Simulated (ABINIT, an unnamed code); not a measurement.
Two runs on InS (Pnnm).

The database entry behind the starting cell differs from later determinations by our own check (old, unrefined inner coordinates), so it need not match the best structure at ambient conditions.

It takes space group Pnnm (No. 58, orthorhombic). The conventional cell has a = 4.443 Å, b = 10.642 Å, c = 3.940 Å, α = 90.00°, β = 90.00°, γ = 90.00°. Nearest to In lie 3 S at 2.56 to 2.58 Å and 1 In at 2.80 Å. Nearest to S lie 3 In at 2.56 to 2.58 Å. Farther neighbours and most contacts between anions are not listed.

```xyz
8
Lattice="4.4430 0.0000 0.0000 0.0000 10.6420 0.0000 0.0000 0.0000 3.9400" Properties=species:S:1:pos:R:3 pbc="T T T"
In    0.5554    1.2877    0.0000
In    3.8876    9.3543    0.0000
In    2.7769    4.0333    1.9700
In    1.6661    6.6087    1.9700
S     4.4208    3.7779    0.0000
S     0.0222    6.8641    0.0000
S     2.1993    1.5431    1.9700
S     2.2437    9.0989    1.9700
```

The cell and positions come from the Crystallography Open Database and are kept as given unless a step says otherwise.

The first (ABINIT, G0W0 on LDA, norm-conserving files, 4×1×4 mesh, 150 bands, screening to 114.3 eV, Godby-Needs plasmon pole) moved the gap on the mesh from 1.44 eV to 2.28 eV.

Question: What gap does the second give (ABINIT, G0W0 on LDA, norm-conserving files, 4×1×4 mesh, 150 bands, screening to 114.3 eV, Hybertsen-Louie plasmon pole)?

2.25 eV, that is −0.03 eV from the first. These two treatments agree here; that need not hold for other pole counts or grids.

In the G0W0 run levels were corrected at 2 k points alone, so a gap called «on the mesh» is the least over those, and an edge elsewhere would be missed.

A denser mesh or path gives a starting gap of 0.55 eV: the GW mesh misses a band edge, so its gaps are not the fundamental one.

Wall times in the study that this comes from, which may hold more runs than are used here (ABINIT, LDA, InS, 8 atoms, cutoff 33 Ha), all on 4 MPI ranks of Intel Xeon Platinum 8375C at 2.90GHz (Ice Lake), shared host:

| run | k-mesh | bands | screening cutoff | frequencies | runs | wall time |
| --- | --- | --- | --- | --- | --- | --- |
| SCF | 4×2×4 | – | – | – | 1 | 5.4 min |
| states at fixed density | 4×1×4 | 317 | – | – | 1 | 22 min |
| screening | 4×1×4 | 150 | 4.2 Ha | plasmon pole | 1 | 11 min |
| G0W0 self-energy | 4×1×4 | 150 | 4.2 Ha | plasmon pole | 2 | 56 to 61 s each |

Each time is that of one step. Some steps read the files of earlier runs, which need not all be listed here.

[Paths, hosts, dates, memory and timing lines, banners, echoed tables and standing remarks are left out of the program output.]

[Logs are printed without paths, hosts, clocks, repeated set-up lines and the standing remarks that a program may print on its own settings, such as how far it seeks lower states.]

[Runs of the session that timed out or met a known fault of the program may be left out.]

[Hosts, paths, dates, database ids (printed as entryN), source tags and the programs' standing remarks are cut or masked in the printed files.]

[G0W0 gaps are taken among the corrected bands and points alone; a level outside them can change the order at an edge.]

[Where the unnamed code stands beside ABINIT at settings called matched, ABINIT's density can come from a denser mesh and the files from another edition; pairs whose starting gaps differed by over 0.03 eV were left out, so agreement reads better than it is.]
